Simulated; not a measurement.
# LiHF2: doping and the phonons, part 2 of 3

Wanted: phonon shifts of LiHF2 against carrier density. The cell was relaxed beforehand at this level; its volume lies 3.3 % over that of the starting entry.

DFT PBEsol, scalar-relativistic, plane waves, PAW.

So far: Set-up; Tight relaxation; Self-consistent run, charge -0.6 e/cell.

## (4) Phonons, charge -0.6 e/cell

The force constants come from the linear response of the density to a displacement.

Input file input.yaml:

```yaml
crystal:
  lattice:
    - [2.5773360525, -1.4957517379, -0.2621238824]
    - [2.5773360525, 1.4957517379, -0.2621238824]
    - [-2.9889673734, 0.0, 4.7058806257]
  atoms:
    - { symbol: Li, position: [0.0, 0.0, 0.0] }
    - { symbol: H, position: [0.0, 0.0, 0.5] }
    - { symbol: F, position: [0.1739538756, 0.1739538756, 0.7606391473] }
    - { symbol: F, position: [0.8260461244, 0.8260461244, 0.2393608527] }
total_charge: -0.6
kpoints:
  mp_grid: { grid: [14, 14, 8] }
hamiltonian:
  xc: pbesol
scf:
  occupations: { method: fermi_dirac, width: 0.026 }
  n_extra_bands: 10
output:
  eigenvalues: true
phonons:
  method: dfpt
```

The run is started by

```
$ dft run input.yaml --threads 4 --pin off --max-ram 8192MiB --backend cpu --events-out ev --progress --plain --runs-dir out
```

Numbers of over 12 decimals in the logs are rounded to 6 here.

The log of the run:

```text
[...]
zone centre: on kpoints.mp_grid the ground state, and the responses unless they are solved on pairs of k-points, stand on 429 of the mesh's 1568 k-points, reduced under 2 symmetry operations, with k and −k counted as one. Each operation leaves every solved displacement unchanged or reverses it
[...]
Crystal: 4 atoms, lattice volume = 33.939 Å³
Basis set: ecut = 420 eV, 651 PW (Γ), exchange–correlation on 40×40×80 points (8 copies of the dense FFT grid, shifted against one another)
Bands: 20, of which v1, the nominal top of the filled ones, is band 9 counted from 1 (8 counted from 0)
Symmetry: 4 space group operations
k-points: 429 of 1568 (irreducible under 2 space group operations, time reversal used)
[...]
SCF iter   1: F=—  HF=-1819.688165 eV  |F-HF|=—  |Δ(HF+E_count)|=         —  Δρ=1.32e-1  dr2=4.24e0  ethr=1.77e-3  ⟨swp⟩=5.9  Hψ=38902  notcnv=0  defer=362
[...]
SCF iter   9: F=-1818.541235 eV  HF=-1818.541235 eV  |F-HF|=1.82e-12  |Δ(HF+E_count)|=  1.97e-10  Δρ=1.26e-7  dr2=3.13e-12  ethr=1.00e-12  ⟨swp⟩=10.2  Hψ=38043  notcnv=0
SCF 1 converged in 9 iterations: F = -1818.541235 eV  dr2 = 3.13e-12
[...]
DFPT response loops at Γ: preconditioner auto → Kerker (q_TF=auto, 2.468 Å⁻¹) (partly filled bands, converged f_vac=0.000); β = 1.00, the filter's whole step (`scf.mixing.beta` (0.50) is not read by the response loops under this deck's `scf.mixing.preconditioner`; to damp them name `kerker` or `kerker_dos`, under which they read `scf.mixing.beta`, and type it under 1.00, their step now; both keys bind the ground state too); Broyden in place of MSR1
SCF converged after 9 iterations
Free energy (F): -1818.541235 eV
[...]
Internal energy: -1818.539974 eV  (E = F + TS)
E sigma→0 (E₀):  -1818.540604 eV
Entropy (-TS):   -0.001261 eV (-0.315 meV/atom)
Fermi energy:    8.627180 eV
[...]
--- Band table (eV; the first three rows and the last of 429) ---
  k-point 0: bands = [... 5 lower, -1.7392, -1.5790, -1.5530, -1.5529, 6.1582, 10.9376, 14.8978, 16.9067, ... 7 higher]
  k-point 1: bands = [... 5 lower, -1.7889, -1.7802, -1.5012, -1.5010, 6.3147, 10.7330, 15.0467, 17.0676, ... 7 higher]
  k-point 2: bands = [... 5 lower, -1.8656, -1.8655, -1.4193, -1.4192, 6.6748, 10.3846, 14.9336, 17.6642, ... 7 higher]
  k-point 428: bands = [... 5 lower, -2.7768, -2.1000, -1.9400, -1.8233, 9.7042, 11.6500, 14.2187, 15.8933, ... 7 higher]
--- Phonons (Γ-DFPT): 9 representative perturbations + reference, on 429 of 1568 k-points (Σ response iterations 36) ---
  k mesh reduced under 2 symmetry operations, with k and −k counted as one. Each operation leaves every solved displacement unchanged or reverses it
  ASR residual: 2.568e-5 → 0.000e0 eV/Å²; symmetrization residual: 3.175e-7 eV/Å²
  ASR residual per site (eV/Å²): 2.57e-5 1.60e-5 1.95e-5 1.95e-5
  Γ frequencies (cm⁻¹): 0.00 0.00 0.00 141.19 141.29 270.73 270.80 279.59 550.15 648.07 648.32 1690.13
  non-analytic LO–TO correction: not included (Born effective charges unavailable; polar crystals: no LO–TO splitting at Γ)
```

Run time: 55 s. Hardware: 4 threads of Intel Xeon Platinum 8259CL at 2.50GHz (Skylake/Cascade Lake), shared host; peak memory 0.94 GiB; 3.2 min of CPU time.

Numbers from this step:

```yaml
point_group: 2/m
```

## (5) Ground state, charge -0.24 e/cell

Changes to input.yaml since step 4:

```diff
@@ -10,3 +10,3 @@
     - { symbol: F, position: [0.8260461244, 0.8260461244, 0.2393608527] }
-total_charge: -0.6
+total_charge: -0.24
 kpoints:
@@ -19,4 +19,5 @@
 output:
+  forces: true
+  stress: true
   eigenvalues: true
-phonons:
-  method: dfpt
+  populations: true
```

The log of the run:

```text
[...]
Crystal: 4 atoms, lattice volume = 33.939 Å³
Basis set: ecut = 420 eV, 651 PW (Γ), exchange–correlation on 40×40×80 points (8 copies of the dense FFT grid, shifted against one another)
Bands: 20, of which v1, the nominal top of the filled ones, is band 9 counted from 1 (8 counted from 0)
Symmetry: 4 space group operations
[...]
k-points: 429 of 1568
[...]
k-point 2: bands = [... 5 lower, -1.7732, -1.7732, -1.3275, -1.3274, 7.0536, 10.8126, 15.2028, 18.0948, ... 7 higher]
  k-point 428: bands = [... 5 lower, -2.6447, -1.9845, -1.8493, -1.7269, 10.0747, 12.0225, 14.6140, 16.3163, ... 7 higher]
--- Löwdin populations: 4 sites ---
  site symbol       q [e]
     0     Li      2.3350
     1      H      0.6107
     2      F      7.5854
     3      F      7.5854
  spilling = 0.006766 (of n_electrons = 18.240000)
[key lines of the parts left out:]
SCF converged after 7 iterations
Free energy (F): -1821.525262 eV
Fermi energy:    7.907282 eV
P = ⅓ Tr σ = 1.5861 GPa (15.861 kbar)
```

Wall time 5.2 s (4 threads); peak memory 0.57 GiB.

## (6) Phonons, charge -0.24 e/cell

Changes to input.yaml since step 5:

```diff
@@ -19,5 +19,4 @@
 output:
-  forces: true
-  stress: true
   eigenvalues: true
-  populations: true
+phonons:
+  method: dfpt
```

The log of the run:

```text
[...]
Crystal: 4 atoms, lattice volume = 33.939 Å³
Basis set: ecut = 420 eV, 651 PW (Γ), exchange–correlation on 40×40×80 points (8 copies of the dense FFT grid, shifted against one another)
Bands: 20, of which v1, the nominal top of the filled ones, is band 9 counted from 1 (8 counted from 0)
Symmetry: 4 space group operations
k-points: 429 of 1568 (irreducible under 2 space group operations, time reversal used)
[...]
k-point 1: bands = [... 5 lower, -1.6986, -1.6826, -1.4072, -1.4071, 6.6969, 11.1612, 15.4018, 17.2763, ... 7 higher]
  k-point 2: bands = [... 5 lower, -1.7733, -1.7732, -1.3275, -1.3274, 7.0536, 10.8125, 15.2028, 18.0948, ... 7 higher]
  k-point 428: bands = [... 5 lower, -2.6447, -1.9845, -1.8494, -1.7269, 10.0746, 12.0224, 14.6139, 16.3163, ... 7 higher]
[...]
ASR residual: 1.384e-4 → 0.000e0 eV/Å²; symmetrization residual: 4.886e-7 eV/Å²
  ASR residual per site (eV/Å²): 1.38e-4 1.33e-5 3.53e-6 3.53e-6
[...]
[key lines of the parts left out:]
SCF converged after 9 iterations
Free energy (F): -1821.525262 eV
Fermi energy:    7.907217 eV
```

The job ended after 53 s (4 threads; peak memory 0.93 GiB).

## (7) Ground state, charge -0.08 e/cell

Changes to input.yaml since step 6:

```diff
@@ -10,3 +10,3 @@
     - { symbol: F, position: [0.8260461244, 0.8260461244, 0.2393608527] }
-total_charge: -0.24
+total_charge: -0.08
 kpoints:
@@ -19,4 +19,5 @@
 output:
+  forces: true
+  stress: true
   eigenvalues: true
-phonons:
-  method: dfpt
+  populations: true
```

The log of the run:

```text
[...]
Crystal: 4 atoms, lattice volume = 33.939 Å³
Basis set: ecut = 420 eV, 651 PW (Γ), exchange–correlation on 40×40×80 points (8 copies of the dense FFT grid, shifted against one another)
Bands: 20, of which v1, the nominal top of the filled ones, is band 9 counted from 1 (8 counted from 0)
Symmetry: 4 space group operations
[...]
k-points: 429 of 1568
[...]
k-point 2: bands = [... 5 lower, -1.7126, -1.7126, -1.2664, -1.2663, 7.3166, 11.0470, 15.3518, 18.3087, ... 7 higher]
  k-point 428: bands = [... 5 lower, -2.5646, -1.9133, -1.7889, -1.6633, 10.2892, 12.3208, 14.8513, 16.5340, ... 7 higher]
--- Löwdin populations: 4 sites ---
  site symbol       q [e]
     0     Li      2.2675
     1      H      0.5733
     2      F      7.5704
     3      F      7.5704
  spilling = 0.005442 (of n_electrons = 18.080000)
[key lines of the parts left out:]
SCF converged after 6 iterations
Free energy (F): -1822.767318 eV
Fermi energy:    7.571832 eV
P = ⅓ Tr σ = 0.5852 GPa (5.852 kbar)
```

Elapsed: 4.9 s, on 4 threads; peak memory 0.57 GiB; 18 s of CPU time.

## (8) Phonons, charge -0.08 e/cell

Changes to input.yaml since step 7:

```diff
@@ -19,5 +19,4 @@
 output:
-  forces: true
-  stress: true
   eigenvalues: true
-  populations: true
+phonons:
+  method: dfpt
```

The log of the run:

```text
[...]
Crystal: 4 atoms, lattice volume = 33.939 Å³
Basis set: ecut = 420 eV, 651 PW (Γ), exchange–correlation on 40×40×80 points (8 copies of the dense FFT grid, shifted against one another)
Bands: 20, of which v1, the nominal top of the filled ones, is band 9 counted from 1 (8 counted from 0)
Symmetry: 4 space group operations
k-points: 429 of 1568 (irreducible under 2 space group operations, time reversal used)
[...]
k-point 1: bands = [... 5 lower, -1.6390, -1.6188, -1.3452, -1.3451, 6.9561, 11.3967, 15.6049, 17.4225, ... 7 higher]
  k-point 2: bands = [... 5 lower, -1.7127, -1.7127, -1.2665, -1.2664, 7.3163, 11.0469, 15.3517, 18.3087, ... 7 higher]
  k-point 428: bands = [... 5 lower, -2.5647, -1.9134, -1.7890, -1.6634, 10.2890, 12.3204, 14.8511, 16.5339, ... 7 higher]
[...]
ASR residual: 1.905e-4 → 0.000e0 eV/Å²; symmetrization residual: 7.750e-7 eV/Å²
  ASR residual per site (eV/Å²): 1.90e-4 3.51e-5 2.70e-5 2.70e-5
[...]
[key lines of the parts left out:]
SCF converged after 8 iterations
Free energy (F): -1822.767318 eV
Fermi energy:    7.571559 eV
```

Wall time 58 s (4 threads); peak memory 0.94 GiB; 3.5 min of CPU time.

## (9) Ground state, charge 0 e/cell

Changes to input.yaml since step 8:

```diff
@@ -10,3 +10,2 @@
     - { symbol: F, position: [0.8260461244, 0.8260461244, 0.2393608527] }
-total_charge: -0.08
 kpoints:
@@ -19,4 +18,5 @@
 output:
+  forces: true
+  stress: true
   eigenvalues: true
-phonons:
-  method: dfpt
+  populations: true
```

The log of the run:

```text
[...]
Crystal: 4 atoms, lattice volume = 33.939 Å³
Basis set: ecut = 420 eV, 651 PW (Γ), exchange–correlation on 40×40×80 points (8 copies of the dense FFT grid, shifted against one another)
Bands: 19, of which v1, the nominal top of the filled ones, is band 9 counted from 1 (8 counted from 0)
Symmetry: 4 space group operations
[...]
k-points: 429 of 1568
[...]
k-point 2: bands = [... 5 lower, -1.6772, -1.6772, -1.2308, -1.2307, 7.4858, 11.1747, 15.4363, 18.4185, ... 6 higher]
  k-point 428: bands = [... 5 lower, -2.5194, -1.8731, -1.7532, -1.6269, 10.4144, 12.5270, 14.9883, 16.6517, ... 6 higher]
--- Löwdin populations: 4 sites ---
  site symbol       q [e]
     0     Li      2.2218
     1      H      0.5615
     2      F      7.5615
     3      F      7.5615
  spilling = 0.005206 (of n_electrons = 18.000000)
[key lines of the parts left out:]
SCF converged after 6 iterations
Free energy (F): -1823.355456 eV
Fermi energy:    2.955400 eV
P = ⅓ Tr σ = -0.0007 GPa (-0.007 kbar)
```

Wall time 5.9 s (4 threads); peak memory 0.55 GiB.

At this level the gap is 8.12 eV on the k-mesh of the self-consistent run, which can miss the band edges.

## (10) Phonons, charge 0 e/cell

Changes to input.yaml since step 9:

```diff
@@ -18,5 +18,4 @@
 output:
-  forces: true
-  stress: true
   eigenvalues: true
-  populations: true
+phonons:
+  method: dfpt
```

The log of the run:

```text
[...]
Crystal: 4 atoms, lattice volume = 33.939 Å³
Basis set: ecut = 420 eV, 651 PW (Γ), exchange–correlation on 40×40×80 points (8 copies of the dense FFT grid, shifted against one another)
Bands: 19, of which v1, the nominal top of the filled ones, is band 9 counted from 1 (8 counted from 0)
Symmetry: 4 space group operations
k-points: 429 of 1568 (irreducible under 2 space group operations, time reversal used)
[...]
k-point 1: bands = [... 5 lower, -1.6039, -1.5824, -1.3091, -1.3090, 7.1216, 11.5246, 15.7225, 17.5193, ... 6 higher]
  k-point 2: bands = [... 5 lower, -1.6772, -1.6772, -1.2308, -1.2307, 7.4858, 11.1747, 15.4363, 18.4184, ... 6 higher]
  k-point 428: bands = [... 5 lower, -2.5194, -1.8731, -1.7532, -1.6269, 10.4144, 12.5269, 14.9883, 16.6517, ... 6 higher]
[...]
ASR residual: 2.129e-4 → 0.000e0 eV/Å²; symmetrization residual: 6.408e-7 eV/Å²
  ASR residual per site (eV/Å²): 2.13e-4 2.36e-5 7.49e-5 7.49e-5
[...]
[key lines of the parts left out:]
SCF converged after 8 iterations
Free energy (F): -1823.355456 eV
Fermi energy:    2.955362 eV
```

It took 56 s on 4 threads; peak memory 0.92 GiB; 3.3 min of CPU time.

## (11) Ground state, charge 0.08 e/cell

Changes to input.yaml since step 10:

```diff
@@ -10,2 +10,3 @@
     - { symbol: F, position: [0.8260461244, 0.8260461244, 0.2393608527] }
+total_charge: 0.08
 kpoints:
@@ -18,4 +19,5 @@
 output:
+  forces: true
+  stress: true
   eigenvalues: true
-phonons:
-  method: dfpt
+  populations: true
```

The log of the run:

```text
[...]
Crystal: 4 atoms, lattice volume = 33.939 Å³
Basis set: ecut = 420 eV, 651 PW (Γ), exchange–correlation on 40×40×80 points (8 copies of the dense FFT grid, shifted against one another)
Bands: 19, of which v1, the nominal top of the filled ones, is band 9 counted from 1 (8 counted from 0)
Symmetry: 4 space group operations
[...]
k-points: 429 of 1568
[...]
k-point 2: bands = [... 5 lower, -1.7883, -1.7883, -1.3470, -1.3470, 7.5270, 11.2151, 15.4245, 18.4653, ... 6 higher]
  k-point 428: bands = [... 5 lower, -2.6119, -1.9789, -1.8619, -1.7273, 10.4430, 12.5684, 15.0196, 16.6774, ... 6 higher]
--- Löwdin populations: 4 sites ---
  site symbol       q [e]
     0     Li      2.2173
     1      H      0.5568
     2      F      7.5286
     3      F      7.5286
  spilling = 0.004950 (of n_electrons = 17.920000)
[key lines of the parts left out:]
SCF converged after 6 iterations
Free energy (F): -1823.259083 eV
Fermi energy:    -1.298384 eV
P = ⅓ Tr σ = 1.4759 GPa (14.759 kbar)
```

It took 5.3 s on 4 threads; peak memory 0.55 GiB; 19 s of CPU time.

## (12) Phonons, charge 0.08 e/cell

Changes to input.yaml since step 11:

```diff
@@ -19,5 +19,4 @@
 output:
-  forces: true
-  stress: true
   eigenvalues: true
-  populations: true
+phonons:
+  method: dfpt
```

The log of the run:

```text
[...]
Crystal: 4 atoms, lattice volume = 33.939 Å³
Basis set: ecut = 420 eV, 651 PW (Γ), exchange–correlation on 40×40×80 points (8 copies of the dense FFT grid, shifted against one another)
Bands: 19, of which v1, the nominal top of the filled ones, is band 9 counted from 1 (8 counted from 0)
Symmetry: 4 space group operations
k-points: 429 of 1568 (irreducible under 2 space group operations, time reversal used)
[...]
k-point 1: bands = [... 5 lower, -1.7157, -1.6827, -1.4246, -1.4245, 7.1620, 11.5725, 15.7176, 17.5399, ... 6 higher]
  k-point 2: bands = [... 5 lower, -1.7883, -1.7883, -1.3470, -1.3470, 7.5270, 11.2151, 15.4245, 18.4653, ... 6 higher]
  k-point 428: bands = [... 5 lower, -2.6119, -1.9789, -1.8619, -1.7273, 10.4431, 12.5684, 15.0196, 16.6774, ... 6 higher]
[...]
ASR residual: 2.418e-4 → 0.000e0 eV/Å²; symmetrization residual: 6.700e-7 eV/Å²
  ASR residual per site (eV/Å²): 2.42e-4 6.86e-5 3.38e-5 3.38e-5
[...]
[key lines of the parts left out:]
SCF converged after 7 iterations
Free energy (F): -1823.259083 eV
Fermi energy:    -1.298396 eV
```

Elapsed: 57 s, on 4 threads; peak memory 0.93 GiB; 3.4 min of CPU time.

## (13) Ground state, charge 0.24 e/cell

Changes to input.yaml since step 12:

```diff
@@ -10,3 +10,3 @@
     - { symbol: F, position: [0.8260461244, 0.8260461244, 0.2393608527] }
-total_charge: 0.08
+total_charge: 0.24
 kpoints:
@@ -19,4 +19,5 @@
 output:
+  forces: true
+  stress: true
   eigenvalues: true
-phonons:
-  method: dfpt
+  populations: true
```

The log of the run:

```text
[...]
Crystal: 4 atoms, lattice volume = 33.939 Å³
Basis set: ecut = 420 eV, 651 PW (Γ), exchange–correlation on 40×40×80 points (8 copies of the dense FFT grid, shifted against one another)
Bands: 19, of which v1, the nominal top of the filled ones, is band 9 counted from 1 (8 counted from 0)
Symmetry: 4 space group operations
[...]
k-points: 429 of 1568
[...]
k-point 2: bands = [... 5 lower, -2.0141, -2.0141, -1.5830, -1.5830, 7.6088, 11.2974, 15.3981, 18.5601, ... 6 higher]
  k-point 428: bands = [... 5 lower, -2.8011, -2.1943, -2.0829, -1.9336, 10.4989, 12.6513, 15.0838, 16.7001, ... 6 higher]
--- Löwdin populations: 4 sites ---
  site symbol       q [e]
     0     Li      2.2085
     1      H      0.5473
     2      F      7.4624
     3      F      7.4624
  spilling = 0.004476 (of n_electrons = 17.760000)
[key lines of the parts left out:]
SCF converged after 6 iterations
Free energy (F): -1823.027099 eV
Fermi energy:    -1.595876 eV
P = ⅓ Tr σ = 4.4609 GPa (44.609 kbar)
```

The job ended after 5.4 s (4 threads; peak memory 0.56 GiB; 20 s of CPU time).

## (14) Phonons, charge 0.24 e/cell

Changes to input.yaml since step 13:

```diff
@@ -19,5 +19,4 @@
 output:
-  forces: true
-  stress: true
   eigenvalues: true
-  populations: true
+phonons:
+  method: dfpt
```

The log of the run:

```text
[...]
Crystal: 4 atoms, lattice volume = 33.939 Å³
Basis set: ecut = 420 eV, 651 PW (Γ), exchange–correlation on 40×40×80 points (8 copies of the dense FFT grid, shifted against one another)
Bands: 19, of which v1, the nominal top of the filled ones, is band 9 counted from 1 (8 counted from 0)
Symmetry: 4 space group operations
k-points: 429 of 1568 (irreducible under 2 space group operations, time reversal used)
[...]
k-point 1: bands = [... 5 lower, -1.9428, -1.8889, -1.6590, -1.6589, 7.2423, 11.6698, 15.7029, 17.5840, ... 6 higher]
  k-point 2: bands = [... 5 lower, -2.0141, -2.0141, -1.5830, -1.5830, 7.6089, 11.2973, 15.3981, 18.5600, ... 6 higher]
  k-point 428: bands = [... 5 lower, -2.8011, -2.1943, -2.0830, -1.9336, 10.4989, 12.6516, 15.0838, 16.7001, ... 6 higher]
[...]
ASR residual: 2.464e-4 → 0.000e0 eV/Å²; symmetrization residual: 6.892e-7 eV/Å²
  ASR residual per site (eV/Å²): 2.46e-4 2.29e-5 8.35e-5 8.35e-5
[...]
[key lines of the parts left out:]
SCF converged after 9 iterations
Free energy (F): -1823.027099 eV
Fermi energy:    -1.595878 eV
```

Elapsed: 55 s, on 4 threads; peak memory 0.93 GiB; 3.3 min of CPU time.

## (15) Ground state, charge 0.6 e/cell

Changes to input.yaml since step 14:

```diff
@@ -10,3 +10,3 @@
     - { symbol: F, position: [0.8260461244, 0.8260461244, 0.2393608527] }
-total_charge: 0.24
+total_charge: 0.6
 kpoints:
@@ -19,4 +19,5 @@
 output:
+  forces: true
+  stress: true
   eigenvalues: true
-phonons:
-  method: dfpt
+  populations: true
```

The log of the run:

```text
[...]
Crystal: 4 atoms, lattice volume = 33.939 Å³
Basis set: ecut = 420 eV, 651 PW (Γ), exchange–correlation on 40×40×80 points (8 copies of the dense FFT grid, shifted against one another)
Bands: 19, of which v1, the nominal top of the filled ones, is band 9 counted from 1 (8 counted from 0)
Symmetry: 4 space group operations
[...]
k-points: 429 of 1568
[...]
k-point 2: bands = [... 5 lower, -2.5392, -2.5388, -2.1303, -2.1300, 7.7880, 11.4871, 15.3136, 18.7768, ... 6 higher]
  k-point 428: bands = [... 5 lower, -3.2469, -2.6969, -2.5979, -2.4442, 10.6124, 12.8412, 15.2344, 16.5295, ... 6 higher]
--- Löwdin populations: 4 sites ---
  site symbol       q [e]
     0     Li      2.1895
     1      H      0.5258
     2      F      7.3111
     3      F      7.3111
  spilling = 0.003592 (of n_electrons = 17.400000)
[key lines of the parts left out:]
SCF converged after 9 iterations
Free energy (F): -1822.340113 eV
Fermi energy:    -2.216436 eV
P = ⅓ Tr σ = 11.1406 GPa (111.406 kbar)
```

It took 6 s on 4 threads; peak memory 0.56 GiB.

(Continued in part 3 of 3.)

[Launcher and loader lines and one remark on files are left out of these logs.]

[Logs are printed without paths, hosts, clocks, repeated set-up lines and the standing remarks that a program may print on its own settings, such as how far it seeks lower states.]

[Hosts, paths, dates, database ids (printed as entryN), source tags and the programs' standing remarks are cut or masked in the printed files.]
